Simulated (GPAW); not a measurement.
# Angle-resolved view of the (110) face of bcc W (7-atom slab)

Wanted: the bands by layer, the work function or ionisation potential, and valence spectra of the (110) face of bcc W (7-atom slab). Spin–orbit coupling is left out of the bands unless a step names it.

From the literature, measured:
- Work function, clean W(110), literature thermionic value: 5.25 eV (thermionic emission (literature); single crystal used for calibration; Literature thermionic value used here to calibrate the spectrometer). Quoted in “Viable thermionic emission from graphene-covered metals”, 2012, arxiv:1204.5260.
- Relaxation, clean W(110), change of second interlayer spacing d23: 0 % (earlier experiment quoted in table; clean W(110) surface; quoted from earlier experiment, printed as 0 without uncertainty; caption gives percentage of the bulk lattice constant). Quoted in “Strain relaxation in small adsorbate islands: O on W(110)”, 2008, arxiv:0804.3953.
- Work function, clean W(110): 5.22 eV (Literature experimental value quoted in the paper's theory part, without source or temperature). Quoted in “Observation of hydrogen-induced Dzyaloshinskii-Moriya interaction and reversible switching of magnetic chirality”, 2021, arxiv:2103.01166.

Program: GPAW 26.7.0. Level of theory: DFT, PBEsol, PAW datasets of GPAW, plane waves, scalar-relativistic. Results are calculated unless marked as measured.

## Step 1: The starting structure

The cell holds 7 atoms: 7 W. Cell: a = 3.165 Å, b = 2.741 Å, c = 27.428 Å, α = 90.0°, β = 90.0°, γ = 54.7°. It derives from W. How the cell was made: stoichiometric; both faces alike; layers: 7. Regions: L1, 1 atom (1 W); L2, 1 atom (1 W); L3, 1 atom (1 W); mid, 1 atom (1 W); rest, 3 atoms (3 W). Vacuum lies along c.

Structure file:

```
W
1.0
     3.16500    0.00000    0.00000
     1.58250    2.23799    0.00000
     0.00000    0.00000   27.42796
W
7
Direct
  0.00000 0.00000 0.74479
  0.50000 0.00000 0.66319
  0.00000 0.00000 0.58160
  0.50000 0.00000 0.50000
  0.00000 0.00000 0.41840
  0.50000 0.00000 0.33681
  0.00000 0.00000 0.25521
```

## Step 2: Relaxing the atoms

The cut or typed positions aren't at rest, and spectra shift with geometry, so the relaxation comes first. 3 atoms are held to stand for the bulk.

Input file run.py:

```python
import json
import numpy as np
from ase import Atoms
from ase.parallel import paropen
from gpaw import GPAW, PW, FermiDirac, Mixer, MixerDif, setup_paths
from ase.constraints import FixAtoms
from ase.optimize import BFGS

setup_paths.insert(0, '.')
atoms = Atoms(['W', 'W', 'W', 'W', 'W', 'W', 'W'],
              cell=[[3.165, 0.0, 0.0], [1.5825, 2.237993, 0.0], [0.0, 0.0, 27.427958]],
              scaled_positions=[[0.0, 0.0, 0.744786], [0.5, 0.0, 0.663191], [0.0, 0.0, 0.581595], [0.5, 0.0, 0.5], [0.0, 0.0, 0.418405], [0.5, 0.0, 0.336809], [0.0, 0.0, 0.255214]],
              pbc=(True, True, True))
params = dict(mode=PW(420),
              xc='PBEsol',
              kpts={'size': (14, 14, 1), 'gamma': True},
              occupations=FermiDirac(0.05),
              nbands=-8,
              maxiter=200,
              txt='gs.txt',
              mixer=Mixer(0.05, 8, 80))
atoms.set_constraint(FixAtoms([2, 3, 4]))
atoms.calc = calc = GPAW(**params)
opt = BFGS(atoms, trajectory='relax.traj', logfile='relax.log')
done = opt.run(fmax=0.03, steps=45)
atoms.get_potential_energy()
ef = calc.get_fermi_level()
nk, ns = len(calc.get_ibz_k_points()), calc.get_number_of_spins()
out = dict(free=atoms.get_potential_energy(force_consistent=True), ef=ef, nel=calc.get_number_of_electrons(), cell=atoms.cell[:], frac=atoms.get_scaled_positions(wrap=False),
           eig=[[calc.get_eigenvalues(k, s) for k in range(nk)] for s in range(ns)], forces=atoms.get_forces(apply_constraint=False), done=bool(done))
out['v'] = calc.get_electrostatic_potential().mean(axis=(0, 1))
with paropen('out.json', 'w') as f:
    json.dump(out, f, default=lambda a: a.tolist())
```

Command:

```console
> gpaw-setup -f PBEsol W > setup.log
> OMP_NUM_THREADS=1 mpirun -n 4 gpaw python run.py > run.log
```

The runs that follow: layer-resolved bands, DOS and potential. Settings of the main run: cutoff 420 eV, 16×16×1 k-mesh, Fermi-Dirac occupations, smearing width 0.05 eV, gpaw pw, DOS method Gaussian, spectral half width 0.1 eV, supercell matrix ([1, 0, 0], [0, 1, 0], [0, 0, 1]), primitive lattice ([3.165, 0.0, 0.0], [1.5825, 2.237993, 0.0], [0.0, 0.0, 27.427958]) Å, weights of the smooth orbitals' Fourier coefficients, renormalised.

What does the calculation give for the work function and states held at the top?

The Fermi level of the (110) face of bcc W (7-atom slab) lies 4.90 eV below the vacuum. 1 level of weight over 0.3 between −3.0 and 3.0 eV at the labelled points keeps to the outer layers (over 36 % in the top region, under 6 % in the middle), as surface states do (in so thin a slab a quantum-well level with a node in the middle can look the same); it lies at 2.19 eV ((½,0)), an empty state that only inverse or two-photon photoemission would see. Against experiment, the work function is 4.90 eV here and 5.25 eV measured (quoted in “Viable thermionic emission from graphene-covered metals”, 2012, arxiv:1204.5260), 0.35 eV lower in the calculation.

| Item | Value |
| --- | --- |
| work function | 4.90 eV |
| states held at the top | 2.19 eV at (½,0) (49 % on each face) |

Papers on this face give 5.22 to 5.25 eV, so a single measurement carries that much doubt. Small or evenly spaced maxima in the DOS and spectra can be ripples of the k-mesh or the slab's few quantum-well levels. Spin–orbit coupling is left out, which matters for the heavy atoms here. The slab's own atoms span 13.2 Å, so bulk bands appear as a few quantum-well levels, and states of the two faces can mix.

Run times and hardware (GPAW, PBEsol, W, 7 atoms, cutoff 420 eV), all on 4 MPI ranks of Arm Neoverse V1, shared host:

| run | k-mesh | wall time |
| --- | --- | --- |
| relaxation | 14×14×1 | 11 min |
| SCF and bands | 16×16×1 | 4.6 min |

[Logs are printed without paths, hosts, clocks, repeated set-up lines and the standing remarks that a program may print on its own settings, such as how far it seeks lower states.]

[Hosts, paths, dates, database ids (printed as entryN), source tags and the programs' standing remarks are cut or masked in the printed files.]

[Maps of the electrostatic potential energy from the unnamed code leave out the sawtooth potential of an applied field or a dipole correction, so their vacuum need not be flat; work functions include it.]
